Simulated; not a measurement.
# AlAs (F-43m): modes against biaxial strain in the (111) plane

Aim: how do the optical modes of AlAs (F-43m) shift and split under this strain?

Main program and level: unnamed code; DFT LDA, scalar-relativistic, plane waves, PAW; PAW set soft_1.

## (1) Set-up

The structure is cubic, space group F-43m (No. 216). Conventional cell: a = 5.661 Å, b = 5.661 Å, c = 5.661 Å, α = 90.00°, β = 90.00°, γ = 90.00°. Nearest to Al lie 4 As at 2.45 Å. Nearest to As lie 4 Al at 2.45 Å. Farther neighbours are not listed.

As a file:

```cif
data_structure
_symmetry_space_group_name_H-M 'F-43m'
_symmetry_Int_Tables_number 216
_cell_length_a 5.6608
_cell_length_b 5.6608
_cell_length_c 5.6608
_cell_angle_alpha 90.000
_cell_angle_beta 90.000
_cell_angle_gamma 90.000
_cell_volume 181.40
loop_
_atom_site_label
_atom_site_type_symbol
_atom_site_symmetry_multiplicity
_atom_site_Wyckoff_symbol
_atom_site_fract_x
_atom_site_fract_y
_atom_site_fract_z
_atom_site_occupancy
Al1 Al 4 a 0.00000 0.00000 0.00000 1
As1 As 4 c 0.25000 0.25000 0.25000 1
```

## (2) Bringing the structure to rest

The cell and atoms are relaxed, since residual forces and stress would shift the frequencies.

The input, input.yaml:

```yaml
crystal:
  lattice:
    - [0.0, 2.8304, 2.8304]
    - [2.8304, 0.0, 2.8304]
    - [2.8304, 2.8304, 0.0]
  atoms:
    - { symbol: Al, position: [0.0, 0.0, 0.0] }
    - { symbol: As, position: [0.75, 0.75, 0.75] }
kpoints:
  mp_grid: { grid: [8, 8, 8] }
hamiltonian:
  xc: lda
  pseudopotentials: { kind: paw, paw: { folder: soft_1 }, xc_functional: pbe }
scf:
  occupations: { method: gaussian, width: 0.02 }
output:
  forces: true
  stress: true
  eigenvalues: true
relax:
  adjacent_minimum: "off"
  f_tol: 0.005
  max_steps: 80
  cell: { stress_tol: 0.05 }
```

Launch:

```
$ dft run input.yaml --threads 4 --pin off --max-ram 10240MiB --backend cpu --events-out ev --progress --plain --runs-dir out
```

Numbers of over 12 decimals in the logs are rounded to 6 here.

The program printed:

```text
Engine: dft, x86_64-unknown-linux-gnu
Pseudopotentials: kind: paw
Pseudopotential: Al, paw, valence charge 3, recommended cutoff 420 eV (normal), soft_1/Al.paw
Pseudopotential: As, paw, valence charge 15, recommended cutoff 420 eV (normal), soft_1/As.paw
Functional definition: SPW92
  exchange = slater_x
  correlation = pw_c
Crystal: 2 atoms, lattice volume = 45.350 Å³
Basis set: ecut = 420 eV, 893 PW (Γ)
Bands: 13, of which v1, the nominal top of the filled ones, is band 9 counted from 1 (8 counted from 0)
Symmetry: 24 space group operations
Space group: F-43m (ITA 216), of the structure as read, at distance tolerance 3.6e-5 Å
k-points: 29 of 512 (time reversal used)
Non-local potential: Al, projectors of the file, l = 0: 2, l = 1: 2, l = 2: 1
Non-local potential: As, projectors of the file, l = 0: 2, l = 1: 2, l = 2: 3, l = 3: 1
PAW form: soft (Blöchl's): semilocal exchange-correlation on the pseudo side does not see the compensation charge
PAW frozen core: Al, regenerated for the run's functional, and the local potential with it (the file was generated under x = pbe(κ = 0.804, μ = 0.219515), c = pbe(β = 0.066725))
PAW frozen core: As, regenerated for the run's functional, and the local potential with it (the file was generated under x = pbe(κ = 0.804, μ = 0.219515), c = pbe(β = 0.066725))
PAW one-centre angular grid: Al, 110 points (default); XC on 64 Gauss nodes
PAW one-centre angular grid: As, 590 points (default); XC on 64 Gauss nodes
Initial density: superposition of atomic densities (chi_scale 0.1, normalization cell, long waves kept (reshape's long-wave potential 0.00 eV rms))
Initial wavefunctions: pseudopotential atomic-orbital guess
Functional: x = slater, c = lda
SCF iter   1: F=—  HF=-5287.747978 eV  |F-HF|=—  |Δ(HF+E_count)|=         —  Δρ=3.72e-2  dr2=7.57e-1  ethr=3.10e-3  ⟨swp⟩=5.8  Hψ=2323  notcnv=0
preconditioner: auto → none  [insulator: Δε(μ)=1.907 eV  Ē_g=10.126 eV  σ=0.020 eV  W_gap=1.00  n_scr=14 (ndim 8)  ℏωp=15.6 eV  f_vac=0.000  D(μ)=0.00/eV (n_scr^D=0)  ε∞_Penn≈3.4]
SCF iter   2: F=—  HF=-5287.519507 eV  |F-HF|=—  |Δ(HF+E_count)|=   2.28e-1  Δρ=1.57e-2  dr2=8.33e-2  ethr=3.10e-3  ⟨swp⟩=2.1  Hψ=759  notcnv=0
SCF iter   3: F=—  HF=-5287.494717 eV  |F-HF|=—  |Δ(HF+E_count)|=   2.48e-2  Δρ=4.28e-3  dr2=8.68e-3  ethr=4.63e-4  ⟨swp⟩=2.7  Hψ=737  notcnv=0
SCF iter   4: F=—  HF=-5287.491157 eV  |F-HF|=—  |Δ(HF+E_count)|=   3.56e-3  Δρ=8.94e-4  dr2=2.05e-4  ethr=4.82e-5  ⟨swp⟩=2.1  Hψ=751  notcnv=0
SCF iter   5: F=—  HF=-5287.491113 eV  |F-HF|=—  |Δ(HF+E_count)|=   4.33e-5  Δρ=1.74e-4  dr2=5.22e-6  ethr=1.14e-6  ⟨swp⟩=2.5  Hψ=525  notcnv=0
SCF iter   6: F=—  HF=-5287.491113 eV  |F-HF|=—  |Δ(HF+E_count)|=   1.86e-7  Δρ=2.08e-5  dr2=7.00e-8  ethr=5.56e-10  ⟨swp⟩=3.4  Hψ=1506  notcnv=0
SCF iter   7: F=-5287.491113 eV  HF=-5287.491113 eV  |F-HF|=5.02e-10  |Δ(HF+E_count)|=   2.14e-8  Δρ=9.30e-7  dr2=2.89e-10  ethr=3.89e-10  ⟨swp⟩=5.0  Hψ=1736  notcnv=0
SCF 1 converged in 7 iterations: F = -5287.491113 eV  dr2 = 2.89e-10
  greatest PAW one-centre occupation: 0.999 electrons in one spin orbital (limit 2), on the As atom at site 1 (counted from 0), in its partial waves of l = 2
relax step   1: F+E_penalty+E_count = -5287.49111308 eV  Δ(F+E_penalty+E_count) = +0.000e0 eV  max|allowed force component| = 8.558e-17 eV/Å  Δτ_max = 0.0000 Å  P = -1.235 GPa  Ω = 45.350 Å³  (7 SCF iters, dr2 threshold 1.00e-7 eV, accepted)
Crystal: 2 atoms, lattice volume = 44.688 Å³
Initial density: handed on by an earlier stage of this run
Initial wavefunctions: those handed on with the density
iter 1 solved again at ethr=2.16e-6 eV; its pass at ethr=3.10e-3 eV (dr2=3.89e-4 eV) is discarded
SCF iter   1: F=—  HF=-5287.494263 eV  |F-HF|=—  |Δ(HF+E_count)|=         —  Δρ=7.22e-4  dr2=3.60e-4  ethr=2.16e-6  ⟨swp⟩=2.0  Hψ=2613  notcnv=0
preconditioner: auto → none  [insulator: Δε(μ)=1.339 eV  Ē_g=9.945 eV  σ=0.020 eV  W_gap=1.00  n_scr=14 (ndim 8)  ℏωp=15.7 eV  f_vac=0.001  D(μ)=0.00/eV (n_scr^D=0)  ε∞_Penn≈3.5]
SCF iter   2: F=—  HF=-5287.494135 eV  |F-HF|=—  |Δ(HF+E_count)|=   1.28e-4  Δρ=2.80e-4  dr2=3.77e-5  ethr=2.00e-6  ⟨swp⟩=2.2  Hψ=466  notcnv=0
SCF iter   3: F=—  HF=-5287.494120 eV  |F-HF|=—  |Δ(HF+E_count)|=   1.49e-5  Δρ=6.77e-5  dr2=3.29e-6  ethr=2.10e-7  ⟨swp⟩=2.4  Hψ=633  notcnv=0
SCF iter   4: F=-5287.494118 eV  HF=-5287.494118 eV  |F-HF|=3.56e-8  |Δ(HF+E_count)|=   1.78e-6  Δρ=2.07e-5  dr2=1.17e-7  ethr=1.11e-9  ⟨swp⟩=3.3  Hψ=1631  notcnv=0
SCF 2 converged in 4 iterations: F = -5287.494118 eV  dr2 = 1.17e-7
relax step   2: F+E_penalty+E_count = -5287.49411789 eV  Δ(F+E_penalty+E_count) = -3.005e-3 eV  max|allowed force component| = 6.115e-17 eV/Å  Δτ_max = 0.0000 Å  P = -0.166 GPa  Ω = 44.688 Å³  energy of the carried Pulay correction = +8.259e-5 eV  (4 SCF iters, dr2 threshold 2.00e-7 eV, accepted)
Crystal: 2 atoms, lattice volume = 44.587 Å³
iter 1 solved again at ethr=5.23e-8 eV; its pass at ethr=3.10e-3 eV (dr2=9.42e-6 eV) is discarded
SCF iter   1: F=—  HF=-5287.494185 eV  |F-HF|=—  |Δ(HF+E_count)|=         —  Δρ=1.16e-4  dr2=8.81e-6  ethr=5.23e-8  ⟨swp⟩=2.1  Hψ=2532  notcnv=0
preconditioner: auto → none  [insulator: Δε(μ)=1.325 eV  Ē_g=9.953 eV  σ=0.020 eV  W_gap=1.00  n_scr=14 (ndim 8)  ℏωp=15.7 eV  f_vac=0.001  D(μ)=0.00/eV (n_scr^D=0)  ε∞_Penn≈3.5]
SCF iter   2: F=—  HF=-5287.494182 eV  |F-HF|=—  |Δ(HF+E_count)|=   3.00e-6  Δρ=4.91e-5  dr2=1.06e-6  ethr=4.90e-8  ⟨swp⟩=2.5  Hψ=478  notcnv=0
SCF iter   3: F=—  HF=-5287.494182 eV  |F-HF|=—  |Δ(HF+E_count)|=   3.78e-7  Δρ=1.20e-5  dr2=1.03e-7  ethr=5.90e-9  ⟨swp⟩=2.3  Hψ=625  notcnv=0
SCF iter   4: F=-5287.494182 eV  HF=-5287.494182 eV  |F-HF|=5.57e-10  |Δ(HF+E_count)|=   5.57e-8  Δρ=3.53e-6  dr2=3.12e-9  ethr=3.82e-10  ⟨swp⟩=4.0  Hψ=1197  notcnv=0
SCF 3 converged in 4 iterations: F = -5287.494182 eV  dr2 = 3.12e-9
relax step   3: F+E_penalty+E_count = -5287.49418157 eV  Δ(F+E_penalty+E_count) = -6.368e-5 eV  max|allowed force component| = 5.161e-17 eV/Å  Δτ_max = 0.0000 Å  P = +0.005 GPa  Ω = 44.587 Å³  energy of the carried Pulay correction = +9.530e-5 eV  (4 SCF iters, dr2 threshold 6.88e-8 eV, accepted)
Initial wavefunctions: pseudopotential atomic-orbital guess (no wavefunctions were taken with the density)
iter 1 solved again at ethr=1.41e-7 eV; its pass at ethr=3.10e-3 eV (dr2=2.54e-5 eV) is discarded
SCF iter   1: F=—  HF=-5287.494093 eV  |F-HF|=—  |Δ(HF+E_count)|=         —  Δρ=1.09e-5  dr2=1.50e-8  ethr=1.41e-7  ⟨swp⟩=2.9  Hψ=3340  notcnv=0
preconditioner: auto → none  [insulator: Δε(μ)=1.324 eV  Ē_g=9.952 eV  σ=0.020 eV  W_gap=1.00  n_scr=14 (ndim 8)  ℏωp=15.7 eV  f_vac=0.001  D(μ)=0.00/eV (n_scr^D=0)  ε∞_Penn≈3.5]
SCF iter   2: F=—  HF=-5287.494093 eV  |F-HF|=—  |Δ(HF+E_count)|=   2.81e-7  Δρ=5.80e-6  dr2=5.09e-9  ethr=8.31e-11  ⟨swp⟩=2.2  Hψ=633  notcnv=0
SCF iter   3: F=—  HF=-5287.494093 eV  |F-HF|=—  |Δ(HF+E_count)|=   1.42e-9  Δρ=1.49e-6  dr2=5.74e-10  ethr=2.83e-11  ⟨swp⟩=2.0  Hψ=492  notcnv=0
SCF iter   4: F=-5287.494093 eV  HF=-5287.494093 eV  |F-HF|=1.64e-11  |Δ(HF+E_count)|=  1.02e-10  Δρ=3.94e-7  dr2=1.43e-11  ethr=1.00e-12  ⟨swp⟩=4.2  Hψ=1775  notcnv=0
SCF 4 converged in 4 iterations: F = -5287.494093 eV  dr2 = 1.43e-11
relax step   4: F+E_penalty+E_count = -5287.49409272 eV  Δ(F+E_penalty+E_count) = +8.886e-5 eV  max|allowed force component| = 4.265e-17 eV/Å  Δτ_max = 0.0000 Å  P = +0.002 GPa  Ω = 44.587 Å³  stress off target by 1.91e-3 GPa  SCF on the basis re-selected at this cell (its energy is not comparable with the rows above)  (4 SCF iters)
basis re-selected at this cell: Δ(F+E_penalty+E_count) = +8.886e-5 eV, ΔP = -0.003 GPa vs the last step (what re-selecting the basis moved, of the pressure what is left beyond the Pulay correction that the steps carried, after the strain that the cell walked since its last selection, with what the two solves' SCF thresholds leave and, on support functions, any second-order correction that the steps lacked; it is no m [...]
SCF converged after 4 iterations
Free energy (F): -5287.494093 eV
Harris-Foulkes:  -5287.494093 eV  (|F-HF|=1.64e-11)
Internal energy: -5287.494093 eV  (E = F + TS)
E sigma→0 (E₀):  -5287.494093 eV
Fermi energy:    6.707099 eV
--- Per-component energies (eV) ---
  E_band       = -274.265823
  E_kinetic    = 121.813556
  E_local      = -2373.729183  (includes V_loc(G=0)·N_el)
  E_nonlocal   = -378.880893
  E_hartree    = 1291.380282
  E_xc         = -107.992280
  E_vxc        = -103.983246  (∫ρ·V_xc dr)
  E_paw        = -2377.620210  (= ΣΔE_a)
  E_vpaw       = -122.246685  (= ΣTr[D̂ρ^β])
  E_aug_tail   = -0.000017  (compensation charges beyond the density's cutoff)
  E_ewald      = -1464.596294
  E_core_change = 2.130946  (= ΣΔE_core)
  E_smearing   = -0.000000  (= −TS)
  E_closure    = 0.000000  (closes the sum)
  Σ components = -5287.494093   (vs F -5287.494093, Δ=0.00e0)
--- Forces (eV/Å), atoms counted from 1 ---
  atom   1  Al    -0.00000000     0.00000000     0.00000000
  atom   2  As     0.00000000    -0.00000000     0.00000000
  max |Σ_I F_I| component: 8.12e-17 eV/Å
--- Stress (GPa, compression-positive) ---
        0.001912      -0.000000      -0.000000
       -0.000000       0.001912      -0.000000
        0.000000      -0.000000       0.001912
  P = ⅓ Tr σ = 0.0019 GPa (0.019 kbar)
--- Band table (eV; the first three rows and the last of 29) ---
  k-point 0: bands = [... 5 lower, -5.9580, 6.0452, 6.0452, 6.0452, 8.0291, 10.3419, 10.3419, 10.3419]
  k-point 1: bands = [... 5 lower, -5.8029, 4.5865, 5.8826, 5.8826, 8.7979, 10.6260, 10.6260, 10.7304]
  k-point 2: bands = [... 5 lower, -5.3724, 2.6026, 5.5623, 5.5623, 8.6131, 10.9623, 10.9623, 12.4703]
  k-point 28: bands = [... 5 lower, -3.9273, 0.9120, 2.7924, 3.1611, 10.3065, 11.7059, 11.7313, 12.0531]
--- Relaxed structure (3 steps of the walk, 3 accepted, 1 SCFs on fresh bases) ---
  F+E_penalty+E_count = -5287.49409272 eV   max|allowed force component| = 4.265e-17 eV/Å   (the final SCF, on the basis selected at the relaxed cell)
  cell:  # Å, volume = 44.5866 Å³
    - [0, 2.814437, 2.814437]
    - [2.814437, 0, 2.814437]
    - [2.814437, 2.814437, 0]
  atoms:
    - { symbol: Al, position: [0, 0, 0] }
    - { symbol: As, position: [0.750000, 0.750000, 0.750000] }
```

It took 5.7 s on 4 threads of Intel Xeon at 2.50GHz (Skylake/Cascade Lake), shared host; peak memory 0.36 GiB.

Relaxation path:

| step | energy less that of the first step (eV) | largest force component (eV/Å) | pressure (GPa) | volume (Å³) |
| --- | --- | --- | --- | --- |
| 1 | 0.0000 | 0.0000 | -1.23 | 45.35 |
| 2 | -0.0030 | 0.0000 | -0.17 | 44.69 |
| 3 | -0.0031 | 0.0000 | 0.00 | 44.59 |
| 4* | -0.0030 | 0.0000 | 0.00 | 44.59 |

Relaxation steps marked * repeat the geometry before them on a plane-wave basis chosen anew for their cell, so energy and pressure can jump there.

The run keeps the 24 symmetry operations that it works with, so distortions that break them were not tested.

| conventional cell, symmetrised | before | after | change |
| --- | --- | --- | --- |
| a (Å) | 5.661 | 5.629 | -0.6 % |
| b (Å) | 5.661 | 5.629 | -0.6 % |
| c (Å) | 5.661 | 5.629 | -0.6 % |
| volume (Å³/atom) | 22.67 | 22.29 | -1.7 % |

The relaxed structure:

```xyz
2
Lattice="0.0000 2.8144 2.8144 2.8144 0.0000 2.8144 2.8144 2.8144 0.0000" Properties=species:S:1:pos:R:3 pbc="T T T"
Al    0.0000    0.0000    0.0000
As    4.2217    4.2217    4.2217
```

Numbers from this step:

- pressure: 0.001912 GPa
- gap on the k-mesh: 1.324 eV
- volume per atom: 22.29 Å³

In this step the volume went from 22.67 to 22.29 Å³/atom.

## (3) Tight relaxation

A first tight relaxation and response on 8×8×8 k points, not shown, drew a warning on the mesh, so the tight relaxation is repeated on 12×12×12 points.

input.yaml, the sections that differ from step 2:

```yaml
crystal:
  lattice:
    - [0.0, 2.8144367136, 2.8144367136]
    - [2.8144367136, 0.0, 2.8144367136]
    - [2.8144367136, 2.8144367136, 0.0]
  atoms:
    - { symbol: Al, position: [0.0, 0.0, 0.0] }
    - { symbol: As, position: [0.75, 0.75, 0.75] }
kpoints:
  mp_grid: { grid: [12, 12, 12] }
scf:
  occupations: { method: fixed }
relax:
  adjacent_minimum: "off"
  f_tol: 0.001
  max_steps: 60
  cell: { stress_tol: 0.01 }
# hamiltonian, output: as in step 2
```

The program printed:

```text
[...]
Crystal: 2 atoms, lattice volume = 44.587 Å³
Basis set: ecut = 420 eV, 893 PW (Γ)
Bands: 13, of which v1, the nominal top of the filled ones, is band 9 counted from 1 (8 counted from 0)
Symmetry: 24 space group operations
[...]
k-points: 72 of 1728 (time reversal used)
[...]
k-point 71: bands = [... 5 lower, -3.9289, 0.9115, 2.7916, 3.1605, 10.3060, 11.7052, 11.7311, 12.0528]
--- Relaxed structure (1 steps of the walk, 1 accepted, 1 SCFs on fresh bases) ---
[...]
cell:  # Å, volume = 44.5866 Å³
    - [0.0, 2.8144367136, 2.8144367136]
    - [2.8144367136, 0.0, 2.8144367136]
    - [2.8144367136, 2.8144367136, 0.0]
  atoms:
    - { symbol: Al, position: [0.0, 0.0, 0.0] }
    - { symbol: As, position: [0.750000, 0.750000, 0.750000] }
[key lines of the parts left out:]
SCF converged after 5 iterations
Free energy (F): -5287.495888 eV
Fermi energy:    6.043989 eV
P = ⅓ Tr σ = 0.0041 GPa (0.041 kbar)
```

The job ended after 6.4 s (4 threads; peak memory 0.39 GiB; 21 s of CPU time).

Little changed from the start: no atom moved by 0.005 Å and no cell edge by 0.1 %.

This step gave:

```
pressure          : 0.004054 GPa
gap on the k-mesh : 1.325 eV
```

The forces vanish by symmetry and the pressure is 0.004 GPa, within the tolerances set. The cell now holds 22.29 Å³/atom.

(Part 1 of 3 ends here.)

[Logs are printed without paths, hosts, clocks, repeated set-up lines and the standing remarks that a program may print on its own settings, such as how far it seeks lower states.]

[Hosts, paths, dates, database ids (printed as entryN), source tags and the programs' standing remarks are cut or masked in the printed files.]
